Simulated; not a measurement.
# The complex Al_Sn-Sb_O in SnO2 (P4_2/mnm) at charge −2, part 2 of 2

Wanted: the geometry of Al_Sn-Sb_O at charge −2 in SnO2 (P4_2/mnm), and the states that it brings. We take a cell of 72 host atoms with 1 Sn and 1 O taken out and 1 Al and 1 Sb put in.

Plane-wave PAW DFT, r2SCAN; relaxation and single points of a defect supercell at fixed charge in a uniform background.

So far: Set-up; Relaxing the atoms, r2SCAN.

## (2) Relaxing the atoms, r2SCAN (continued)

Level of this step: plane-wave PAW DFT, r2SCAN; relaxation of all atoms of a defect supercell at fixed charge in a uniform background; PAW set soft_1.

The steps of the relaxation:

```
step  energy less that of the first step (eV)  largest force component (eV/Å)
   1                                   0.0000                         13.6090
   2                                  -7.7554                          7.3889
   3                                 -10.2177                          2.0714
   4                                 -11.3642                          0.7746
   5                                 -11.6014                          0.7492
   6                                 -11.7842                          0.5744
   7                                 -12.0535                          0.5391
   8                                 -12.2516                          0.8237
   9                                 -12.2025                          2.2036
  10                                 -12.4018                          0.3526
  11                                 -12.4481                          0.3211
  12                                 -12.5025                          0.2889
  13                                 -12.5480                          0.2144
  14                                 -12.6171                          0.4589
  15                                 -12.6948                          0.4318
  16                                 -12.6880                          0.4348
  17                                 -12.7169                          0.1198
  18                                 -12.7173                          0.1168
  19                                 -12.7188                          0.1165
  20                                 -12.7210                          0.0252
  21                                 -12.7211                          0.0071
```

Relaxation steps 9, 16 were tried and not accepted.

The atoms that moved most (Å, from the sites as typed, ahead of the random displacement, the mean shift of all atoms taken out):

```
atom      dx      dy      dz  length
Al68  -0.333   1.175  -0.004   1.222
Sb18   0.938   0.043   0.009   0.939
 O36   0.206  -0.320   0.000   0.380
 O16  -0.156  -0.302   0.018   0.340
 O10  -0.155  -0.298  -0.017   0.336
 O45   0.237   0.086  -0.196   0.319
 O53   0.212  -0.197   0.001   0.289
 O51   0.167   0.036   0.168   0.240
```

The largest force component ends at 0.0071 eV/Å, within the tolerance of 0.02 eV/Å. The energy fell by 12.72 eV, counted from the randomly displaced start.

Neighbours of the ideal centre at the end:

```
atom  distance (Å)
Sb18         0.715
Al68         1.945
 O34         2.520
 O28         2.533
 O51         2.539
 O45         2.612
Sn13         2.852
 Sn7         2.867
```

## (3) Levels and charges at this geometry

Defect states can disperse in a cell of this size, so the energy is taken again at a 2×2×2 shifted mesh, on the relaxed structure. This run also reports how far each state near the gap is spread.

The sampling is now a 2×2×2 shifted mesh.

File qm2.point/input.yaml:

```yaml
crystal:
  checkpoint: "../qm2.relax.run"
  host: checkpoint
total_charge: -2
basis:
  ecutwfc: 500
  xc_grid: 2
hamiltonian:
  xc: r2scan
  pseudopotentials: { kind: paw, paw: { folder: soft_1 } }
kpoints:
  mp_grid: { grid: [2, 2, 2], shift: [0.5, 0.5, 0.5] }
scf:
  occupations: { method: fermi_dirac, width: 0.01 }
  max_iter: 60
output:
  forces: true
  eigenvalues: true
  charged_corrections:
    epsilon: [4.6, 4.6, 4.91]
    static_epsilon: [13.48, 13.48, 10.42]
    defect_position: [0.423514, 0.423514, 0.666667]
  eigenstates: { localisation: true }
  populations: true
checkpoint:
  read: "../qm2.relax.run"
  write: "../qm2.point.run"
  compress: false
  write_wavefunctions: false
  write_every: 100000
```

Command:

```
> dft run input.yaml --threads 8 --pin off --max-ram 15073MiB --backend cpu --events-out ev --progress --plain --runs-dir out
```

Numbers of over 12 decimals in the logs are rounded to 6 here.

Output:

```text
[...]
crystal.checkpoint: the structure is that of <dir>, a `relax` run, at its step 21: its result, under r2scan at a charge of -2 e; 72 atoms read, 0 with a starting moment; crystal.structure_sha256 for this input is
[...]
Crystal: 72 atoms, lattice volume = 869.415 Å³
Basis set: ecut = 500 eV, 22119 PW (Γ), exchange–correlation on 144×144×144 points (8 copies of the dense FFT grid, shifted against one another)
Bands: 384, of which v1, the nominal top of the filled ones, is band 312 counted from 1 (311 counted from 0)
Symmetry: 1 space group operations
[...]
k-points: 4 of 8 (time reversal used)
[...]
SCF iter   8: F=-172636.967263 eV  HF=-172636.967263 eV  |F-HF|=6.08e-9  |Δ(HF+E_count)|=   2.94e-8  Δρ=1.57e-6  dr2=1.93e-8  dr2_τ=1.70e-9  ethr=1.60e-11  ⟨swp⟩=8.8  Hψ=6000  notcnv=0
SCF 1 converged in 8 iterations: F = -172636.967263 eV  dr2 = 1.93e-8
[...]
SCF converged after 8 iterations
Free energy (F): -172636.967263 eV
[...]
Internal energy: -172636.967263 eV  (E = F + TS)
E sigma→0 (E₀):  -172636.967263 eV
Fermi energy:    11.953500 eV
[...]
--- Forces (eV/Å), atoms counted from 1 ---
  atom   1  Sn     0.00380256     0.00020633     0.05289617
  atom   2  Sn    -0.00348396    -0.00547175     0.00571692
  [... 4 atoms left out ...]
  atom   7  Sn     0.04061374     0.04831814     0.05614882
  [... 5 atoms left out ...]
  atom  13  Sn    -0.06873206    -0.07521882     0.01178625
  [... 4 atoms left out ...]
  atom  18  Sb    -0.09926364     0.08586221    -0.14690058
  [... 9 atoms left out ...]
  atom  28  O      0.00543537    -0.06038467     0.05837187
  [... 5 atoms left out ...]
  atom  34  O     -0.00030511    -0.02455938    -0.04268180
  [... 10 atoms left out ...]
  atom  45  O     -0.04144978    -0.06610457     0.04481979
  [... 5 atoms left out ...]
  atom  51  O      0.14450061    -0.02566844     0.13814901
  [... 4 atoms left out ...]
  atom  56  Sn     0.06865355    -0.01944372    -0.02390480
  [... 11 atoms left out ...]
  atom  68  Al     0.05273798     0.04327844     0.02546865
  [... 2 atoms left out ...]
  atom  71  O     -0.01266904     0.01285226    -0.01285985
  [... 1 atom left out ...]
  max |Σ_I F_I| component: 1.56e-3 eV/Å
[...]
F Makov-Payne    = n/a  (the rows are of the electrons' constant alone; dft place-levels tells what screens the charge)
[...]
--- Band table (eV) ---
[...]
[... further k-points left out ...]
--- Löwdin populations: 72 sites ---
  site symbol       q [e]
     0     Sn     12.1714
     1     Sn     12.1628
  [... 4 atoms left out ...]
     6     Sn     12.6287
  [... 5 atoms left out ...]
    12     Sn     12.6288
  [... 4 atoms left out ...]
    17     Sb     14.8786
  [... 9 atoms left out ...]
    27      O      6.8830
  [... 5 atoms left out ...]
    33      O      6.8831
  [... 10 atoms left out ...]
    44      O      6.8933
  [... 5 atoms left out ...]
    50      O      6.8911
  [... 4 atoms left out ...]
    55     Sn     12.1544
  [... 11 atoms left out ...]
    67     Al      1.8921
  [... 2 atoms left out ...]
    70      O      6.8701
  [... 1 atom left out ...]
  spilling = 0.005239 (of n_electrons = 624.000000)
```

Wall time 83 s (8 threads of Arm Neoverse V2, shared host); peak memory 7.4 GiB; 11 min of CPU time.

Reading the cycles: dr2 is the Hartree energy of the density residual (eV), the measure of convergence; HF is the Harris–Foulkes estimate of the energy, which meets the free energy F at convergence.

Under r2SCAN at a 2×2×2 shifted mesh the largest force component on this structure is 0.15 eV/Å, so it isn't at rest in these settings.

From eigenstates.tsv, first k-point; energies on the run's zero. The participation number counts the atoms that a state is spread over, of 72; bands count from 0.

```
spin  band  energy (eV)  occupation  participation  largest share on  share
both   306        8.685        2.00           12.3               O51   0.24
both   307        8.793        2.00            6.4               O45   0.36
both   308        8.940        2.00           20.9               O51   0.15
both   309       10.802        2.00           10.0              Sb18   0.25
both   310       11.049        2.00           10.1              Sb18   0.22
both   311       11.629        2.00            6.0              Sb18   0.38
both   312       12.291        0.00           59.8              Sb18   0.05
both   313       13.535        0.00           48.0              Sn50   0.05
both   314       13.781        0.00           50.4               Sn2   0.05
both   315       13.860        0.00           54.8               Sn8   0.05
both   316       14.329        0.00           54.7              Sn25   0.06
```

Under r2SCAN at the first k-point of a 2×2×2 shifted mesh, the highest filled state is spread over 6 of 72 atoms, and the lowest empty one, 0.66 eV above it, is spread over 60 of 72 atoms.

Löwdin populations of the atoms near the centre, and their excess over far atoms of the same element, which can also hold differences between inequivalent host sites (the log counts sites from 0):

```
atom  distance from the centre (Å)  electrons  excess
Sb18                          0.72     14.879       -
Al68                          1.95      1.892       -
 O34                          2.52      6.883   0.008
 O28                          2.53      6.883   0.008
 O51                          2.54      6.891   0.016
 O45                          2.61      6.893   0.018
Sn13                          2.85     12.629   0.463
 Sn7                          2.87     12.629   0.463
```

## (4) What came out

```
charge                                                                 : −2
total moment                                                           : none, the run has no spin polarisation
energy gained in the first finished relaxation of this state as set up : 12.72 eV, from the randomly displaced start
largest displacement from the ideal sites                              : 1.22 Å
atoms nearest to the centre                                            : Sb 0.72, Al 1.95, O 2.52, O 2.53, O 2.54, O 2.61 Å
highest filled state at the first k-point                              : spread over 6 of 72 atoms
lowest empty state at the first k-point                                : 0.66 eV above it, spread over 60 of 72 atoms
```

At charge −2 the cell relaxes by 12.72 eV from its start (a figure that depends in part on that start) in its first finished relaxation; after the last one (r2SCAN) atoms stand up to 1.22 Å from the ideal sites; at the first k-point the highest filled state is spread over 6 of 72 atoms and the lowest empty one lies 0.66 eV above it. The energy fell by 12.721 eV from the randomly displaced start; against the sites as typed, Al68 ends farthest off, by 1.22 Å, once the mean shift is taken out. Limits: r2SCAN makes the gap too small and tends to spread out bound carriers; spin–orbit coupling, which can matter with heavy atoms, is left out; force components of up to 0.15 eV/Å remain in a run at the final settings.

[Logs are printed without paths, hosts, clocks, repeated set-up lines and the standing remarks that a program may print on its own settings, such as how far it seeks lower states.]

[Hosts, paths, dates, database ids (printed as entryN), source tags and the programs' standing remarks are cut or masked in the printed files.]

[A defect's name tells the site on which it was built; relaxed atoms can leave that site.]

[For some hosts the program warned that the k-mesh of the response run may be too coarse for force constants and the static dielectric constant; such warnings are not shown here.]
